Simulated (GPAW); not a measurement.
# Cost against accuracy in the optics of AgI

Settings are changed, step by step, from a base run on AgI. The cell comes from an older database entry, whose edges can differ from later determinations, mostly by under a per cent.

Program: GPAW 26.7.0. Level of theory: DFT, LDA, plane-wave PAW (GPAW data sets), scalar-relativistic, RPA, optical limit. Results are calculated unless marked as measured.

This is a report of a sequence of runs, with most program output left out.

The database entry behind the starting cell differs from later determinations by our own check (about 0.3 % short), so it need not match the best structure at ambient conditions.

**1. Set-up**

The structure is cubic, space group F-43m (No. 216). The conventional cell has a = 6.473 Å, b = 6.473 Å, c = 6.473 Å, α = 90.00°, β = 90.00°, γ = 90.00°. Nearest to I lie 4 Ag at 2.80 Å. Nearest to Ag lie 4 I at 2.80 Å. Farther neighbours and most contacts between anions are not listed.

**2. Ground state**

First the ground state: is it a metal or has it a gap?

This step: DFT, LDA, plane-wave PAW (GPAW data sets), scalar-relativistic, ground state (GPAW 26.7.0).

gs.py

```python
from ase import Atoms
from ase.dft.bandgap import bandgap
from gpaw import GPAW, PW, FermiDirac

atoms = Atoms(['I', 'Ag'],
              cell=[[0.000000000000, 3.236500000000, 3.236500000000],
                    [3.236500000000, 0.000000000000, 3.236500000000],
                    [3.236500000000, 3.236500000000, 0.000000000000]],
              scaled_positions=[[0.750000000000, 0.750000000000, 0.750000000000],
                                [0.000000000000, 0.000000000000, 0.000000000000]],
              pbc=[True, True, True])
atoms.calc = GPAW(mode=PW(500), xc='LDA', kpts={'size': (6, 6, 6), 'gamma': True},
                  occupations=FermiDirac(0.05), maxiter=150, txt='gs.txt')
print('energy (eV)', atoms.get_potential_energy())
print('Fermi level (eV)', atoms.calc.get_fermi_level())
print('valence electrons', atoms.calc.get_number_of_electrons())
print('gap (eV)', bandgap(atoms.calc, output=None)[0])
print('direct gap (eV)', bandgap(atoms.calc, direct=True, output=None)[0])
atoms.calc.write('gs.gpw')
```

The run is started by

```sh
> OMP_NUM_THREADS=1 python gs.py
```

It took 5.9 s on 1 thread of Arm Neoverse V2, shared host; peak memory 0.14 GiB.

This step gave:

| Item | Value |
| --- | --- |
| energy | -6.187 eV |
| Fermi energy | 3.394 eV |
| gap on the k-mesh | 1.054 eV |
| direct gap on the mesh | 1.054 eV |
| electrons | 24 |

There is a gap, 1.05 eV on this mesh (points off the mesh can give less), so no carriers' term is needed.

**3. Bands for the response**

At the fixed density, many empty bands are solved on the mesh of the response, since the spectrum sums over them.

This step: DFT, LDA, plane-wave PAW (GPAW data sets), scalar-relativistic, bands at fixed density (GPAW 26.7.0).

nscf.py

```python
from ase.dft.bandgap import bandgap
from gpaw import GPAW, FermiDirac

calc = GPAW('gs.gpw').fixed_density(kpts={'size': (10, 10, 10), 'gamma': True}, nbands=52, convergence={'bands': 46},
                                    occupations=FermiDirac(0.001), txt='nscf.txt')
print('gap (eV)', bandgap(calc, output=None)[0])
print('direct gap (eV)', bandgap(calc, direct=True, output=None)[0])
print('top band over the Fermi level (eV)', min(calc.get_eigenvalues(kpt=k)[45] for k in range(len(calc.get_ibz_k_points()))) - calc.get_fermi_level())
calc.write('full.gpw', mode='all')
```

The run is started by

```sh
> OMP_NUM_THREADS=1 python nscf.py
```

Run time: 74 s. Hardware: 1 thread; peak memory 0.24 GiB.

**4. Dielectric function, RPA**

Transitions between filled and empty bands, summed over the zone, give the optical response, so mesh, band count and broadening shape it.

The induced potential is part of this response.

This step: DFT, LDA, plane-wave PAW (GPAW data sets), scalar-relativistic, RPA, optical limit (GPAW 26.7.0).

df.py

```python
from gpaw.response.df import DielectricFunction

df = DielectricFunction('full.gpw', frequencies={'type': 'nonlinear', 'domega0': 0.03, 'omega2': 8},
                        ecut=30,
                        eta=0.1,
                        nbands=46,
                        txt='df.txt')
for direction in ['x']:
    df.get_dielectric_function(xc='RPA', direction=direction, filename=f'df_{direction}.csv')
```

The run is started by

```sh
> OMP_NUM_THREADS=1 python df.py
```

Elapsed: 11 s, on 1 thread; peak memory 0.25 GiB.

Read-outs, printed or worked out from the files:

| Property | Result |
| --- | --- |
| electronic dielectric constant ε∞, mean over x, y and z (by symmetry where fewer were run) | 5.567 |
| centre of weight of the strongest loss peak in the window | 15.93 eV |

The Im ε, E ∥ x has structure finer than the step of the table below, so its rows give means over 1 eV, whole bins alone (the curve runs from 0 to 29.9 eV). Peaks (eV: height): 1.6: 2.41, 3.3: 4.74, 3.7: 4.75, 4.6: 3.78, 5.2: 7.14, 6.4: 5.56.

Sum at mesh points, not converged in k; values under the direct gap are tails of Lorentzian lines. The Im ε, E ∥ x by photon energy; means over each step:

photon energy (eV), Im ε, E ∥ x and a bar:
```
        1       0.50 ##
        2       1.59 ########
        3       2.87 ################
        4       3.48 ####################
        5       4.69 ############################
        6       4.77 ############################
        7       5.02 ##############################
        8       3.80 ######################
        9       2.04 ###########
       10       1.85 ##########
       11       1.37 #######
       12       0.95 ####
       13       0.75 ###
       14       0.71 ###
       15       0.84 ####
       16       0.70 ###
       17       0.63 ##
       18       0.53 ##
       19       0.41 #
       20       0.46 #
       21       0.40 #
       22       0.38 #
       23       0.35 #
       24       0.31 
       25       0.28 
       26       0.28 
       27       0.27 
       28       0.28 
       29       0.25
```

**5. Local-field cutoff, 20 eV**

Local fields come from the short-wavelength part of the response; the cutoff sets how many plane waves describe it.

Edit df.py of step 4 so:

```diff
@@ -3,3 +3,3 @@
 df = DielectricFunction('full.gpw', frequencies={'type': 'nonlinear', 'domega0': 0.03, 'omega2': 8},
-                        ecut=30,
+                        ecut=20,
                         eta=0.1,
```

The run is started by

```sh
> OMP_NUM_THREADS=1 python df.py
```

The job ended after 11 s (1 thread; peak memory 0.24 GiB).

This step gave:

| Item | Value |
| --- | --- |
| electronic dielectric constant ε∞, mean over x, y and z (by symmetry where fewer were run) | 5.577 |
| centre of weight of the strongest loss peak in the window | 16.26 eV |

The local-field cutoff is low, so local fields may not be converged.

The Im ε has structure finer than the step of the table below, so its rows give means over 1 eV, whole bins alone (the curve runs from 0 to 29.9 eV). Peaks (eV: height): base run 1.6: 2.41, 3.3: 4.74, 3.7: 4.75, 4.6: 3.78, 5.2: 7.14, 6.4: 5.56; local-field cutoff, 20 eV 1.6: 2.44, 3.3: 4.84, 3.7: 4.77, 4.6: 3.73, 5.2: 6.91, 6.4: 5.48.

The runs together. Table of Im ε by photon energy; means over each step:

```tsv
photon energy (eV)	base run	local-field cutoff, 20 eV
1	0.499	0.503
2	1.59	1.61
3	2.87	2.93
4	3.48	3.47
5	4.69	4.59
6	4.77	4.62
7	5.02	5.08
8	3.80	3.79
9	2.04	2.05
10	1.85	1.87
11	1.37	1.37
12	0.948	0.965
13	0.751	0.760
14	0.706	0.727
15	0.836	0.861
16	0.698	0.712
17	0.632	0.650
18	0.533	0.554
19	0.413	0.434
20	0.456	0.486
21	0.403	0.431
22	0.383	0.408
23	0.354	0.372
24	0.306	0.327
25	0.283	0.304
26	0.285	0.304
27	0.272	0.283
28	0.276	0.286
29	0.250	0.248
```

ε∞ hardly moves (5.567 to 5.577) and the centre of weight of the strongest loss peak goes from 15.9 to 16.3 eV, at about the same cost with the bands' step included (this step alone took 11 s, against 11 s).

**6. Fewer bands**

Transitions reach only as high as the empty bands summed, and the bands left out also lower the static response.

df.py

```python
from gpaw.response.df import DielectricFunction

df = DielectricFunction('full.gpw', frequencies={'type': 'nonlinear', 'domega0': 0.03, 'omega2': 8},
                        ecut=30,
                        eta=0.1,
                        nbands=23,
                        txt='df.txt')
for direction in ['x']:
    df.get_dielectric_function(xc='RPA', direction=direction, filename=f'df_{direction}.csv')
```

The run is started by

```sh
> OMP_NUM_THREADS=1 python df.py
```

Run time: 6.2 s. Hardware: 1 thread; peak memory 0.24 GiB.

Read-outs, printed or worked out from the files:

- electronic dielectric constant ε∞, mean over x, y and z (by symmetry where fewer were run): 5.495
- main peak of Im epsilon, first axis: 5.214 eV

The runs together. Im ε against photon energy; read off at these points:

```tsv
photon energy (eV)	base run	fewer bands
0.0	0	0
1.0	0.953	0.952
2.0	1.27	1.27
3.0	2.51	2.50
3.3	4.37	4.33
3.7	4.73	4.68
4.0	3.01	2.99
4.6	3.72	3.68
5.0	3.99	3.91
5.2	7.11	6.97
6.0	3.94	3.88
6.4	5.54	5.38
7.0	5.08	5.00
8.0	4.08	4.13
9.0	1.99	2.03
10.0	1.67	1.75
11.0	1.38	1.46
12.0	0.979	-
13.0	0.731	-
14.0	0.666	-
15.0	0.879	-
16.0	0.667	-
17.0	0.661	-
18.0	0.531	-
19.0	0.384	-
20.0	0.486	-
21.0	0.403	-
22.0	0.380	-
23.0	0.350	-
24.0	0.322	-
25.0	0.277	-
26.0	0.285	-
27.0	0.277	-
28.0	0.278	-
29.0	0.243	-
```

ε∞ goes from 5.57 to 5.50, at about the same cost with the bands' step included (this step alone took 6.2 s, against 11 s).

The most distinct maxima of the Im ε (base run) lie at 3.3, 3.7, 4.6, 5.2 and 6.4 eV, the highest at 5.22 eV. 

**7. Scissors of 2 eV**

A scissors shift moves all empty bands up rigidly, as a cheap stand-in for the quasiparticle correction.

Edit df.py of step 6 so:

```diff
@@ -5,3 +5,4 @@
                         eta=0.1,
-                        nbands=23,
+                        nbands=46,
+                        eshift=2,
                         txt='df.txt')
```

The run is started by

```sh
> OMP_NUM_THREADS=1 python df.py
```

The job ended after 11 s (1 thread; peak memory 0.25 GiB).

Read-outs, printed or worked out from the files:

- electronic dielectric constant ε∞, mean over x, y and z (by symmetry where fewer were run): 4.164
- main peak of Im epsilon, first axis: 7.205 eV
- centre of weight of the strongest loss peak in the window: 18.78 eV

The Im ε has structure finer than the step of the table below, so its rows give means over 1 eV, whole bins alone (the curve runs from 0 to 29.9 eV). Peaks (eV: height): base run 1.6: 2.41, 3.3: 4.74, 3.7: 4.75, 4.6: 3.78, 5.2: 7.14, 6.4: 5.56; scissors of 2 eV 3.6: 2.35, 5.4: 4.71, 5.7: 4.74, 6.5: 3.80, 7.2: 7.16, 8.4: 5.58.

The runs together. The Im ε by photon energy; means over each step:

```tsv
photon energy (eV)	base run	scissors of 2 eV
1	0.499	0.0173
2	1.59	0.0529
3	2.87	0.524
4	3.48	1.60
5	4.69	2.88
6	4.77	3.49
7	5.02	4.72
8	3.80	4.79
9	2.04	5.07
10	1.85	3.86
11	1.37	2.08
12	0.948	1.89
13	0.751	1.40
14	0.706	0.972
15	0.836	0.770
16	0.698	0.722
17	0.632	0.853
18	0.533	0.713
19	0.413	0.649
20	0.456	0.549
21	0.403	0.427
22	0.383	0.471
23	0.354	0.416
24	0.306	0.396
25	0.283	0.369
26	0.285	0.318
27	0.272	0.294
28	0.276	0.298
29	0.250	0.283
```

ε∞ goes from 5.57 to 4.16 and the centre of weight of the strongest loss peak goes from 15.9 to 18.8 eV, at about the same cost with the bands' step included (this step alone took 11 s, against 11 s).

**8. Long-range kernel, α = 0.35 with scissors of 1 eV**

A model kernel that shifts strength to the edge, as excitons do.

This step: DFT, LDA, plane-wave PAW (GPAW data sets), scalar-relativistic, linear-response TDDFT with the long-range kernel, α = 0.35, optical limit (GPAW 26.7.0).

df.py

```python
from gpaw.response.df import DielectricFunction

df = DielectricFunction('full.gpw', frequencies={'type': 'nonlinear', 'domega0': 0.03, 'omega2': 8},
                        ecut=30,
                        eta=0.1,
                        nbands=46,
                        eshift=1,
                        txt='df.txt')
for direction in ['x']:
    df.get_dielectric_function(xc='LR0.35', direction=direction, filename=f'df_{direction}.csv')
```

The run is started by

```sh
> OMP_NUM_THREADS=1 python df.py
```

Elapsed: 12 s, on 1 thread; peak memory 0.25 GiB.

This step gave:

```
electronic dielectric constant ε∞, mean over x, y and z (by symmetry where fewer were run) : 5.133
main peak of Im epsilon, first axis                                                        : 6.143 eV
centre of weight of the strongest loss peak in the window                                  : 17.13 eV
```

The Im ε has structure finer than the step of the table below, so its rows give means over 1 eV, whole bins alone (the curve runs from 0 to 29.9 eV). Peaks (eV: height): base run 1.6: 2.41, 3.3: 4.74, 3.7: 4.75, 4.6: 3.78, 5.2: 7.14, 6.4: 5.56; long-range kernel, α = 0.35 with scissors of 1 eV 2.6: 3.17, 4.3: 6.07, 4.7: 5.80, 5.6: 4.53, 6.1: 8.58, 7.4: 5.94.

The runs together. Table of Im ε by photon energy; means over each step:

```tsv
photon energy (eV)	base run	long-range kernel, α = 0.35 with scissors of 1 eV
1	0.499	0.0545
2	1.59	0.679
3	2.87	2.09
4	3.48	3.74
5	4.69	4.17
6	4.77	5.58
7	5.02	5.04
8	3.80	4.93
9	2.04	3.45
10	1.85	1.90
11	1.37	1.74
12	0.948	1.28
13	0.751	0.902
14	0.706	0.730
15	0.836	0.692
16	0.698	0.822
17	0.632	0.685
18	0.533	0.620
19	0.413	0.525
20	0.456	0.410
21	0.403	0.454
22	0.383	0.401
23	0.354	0.382
24	0.306	0.352
25	0.283	0.305
26	0.285	0.283
27	0.272	0.285
28	0.276	0.271
29	0.250	0.275
```

ε∞ goes from 5.57 to 5.13 and the centre of weight of the strongest loss peak goes from 15.9 to 17.1 eV, at about the same cost with the bands' step included (this step alone took 12 s, against 11 s). Kernel and scissors change together here, so their effects are mixed.

**9. The ladder**

Times include the step that made the bands; memory is that of the last step alone.

Times are for 1 thread of Arm Neoverse V2, shared host. The runs compared:

```tsv
no.	run	electronic dielectric constant ε∞, mean over x, y and z (by symmetry where fewer were run)	time	memory (GiB)
1	dielectric function, RPA	5.567	86 s	0.25
2	local-field cutoff, 20 eV	5.577	86 s	0.24
3	fewer bands	5.495	81 s	0.24
4	scissors of 2 eV	4.164	86 s	0.25
5	long-range kernel, α = 0.35 with scissors of 1 eV	5.133	86 s	0.25
```

**10. Results**

| Quantity | Value |
| --- | --- |
| electronic dielectric constant ε∞, mean over x, y and z (by symmetry where fewer were run) (RPA) | 5.57 |
| centre of weight of the strongest loss peak in the window, first axis | 15.9 eV |

What this shows: ε∞ moves most in “scissors of 2 eV” (-25 %), “long-range kernel, α = 0.35 with scissors of 1 eV” (-8 %) and “fewer bands” (-1 %). It changes by under 1 % in “local-field cutoff, 20 eV”. On the mesh the gap is 1.05 eV and the least direct gap 1.05 eV. Across the runs of step 9 the electronic dielectric constant ε∞, mean over x, y and z (by symmetry where fewer were run) runs from 4.16 (scissors of 2 eV) to 5.58 (local-field cutoff, 20 eV). In the base spectrum excitons and phonon-assisted transitions are missing; LDA gaps are as a rule too small, which pulls the onset down and ε∞ up. Long-range and bootstrap kernels model the attraction of electron and hole only roughly. Spin-orbit coupling is left out although heavy atoms are present. In this version of GPAW the matrix elements of the optical limit are incomplete, which can lower ε − 1 by up to a tenth where first-row anions or d states rule, and shift it by more in d metals. In the base run the sum runs over mesh points 0.17 Å⁻¹ apart with no interpolation, so peaks are partly noise of the mesh; over so small a direct gap single mesh points weigh heavily, so ε∞, n and their changes from run to run can be far off.

[Machine, clock and banner lines and Python warnings are left out of the logs.]

[Logs are printed without paths, hosts, clocks, repeated set-up lines and the standing remarks that a program may print on its own settings, such as how far it seeks lower states.]

[Hosts, paths, dates, database ids (printed as entryN), source tags and the programs' standing remarks are cut or masked in the printed files.]
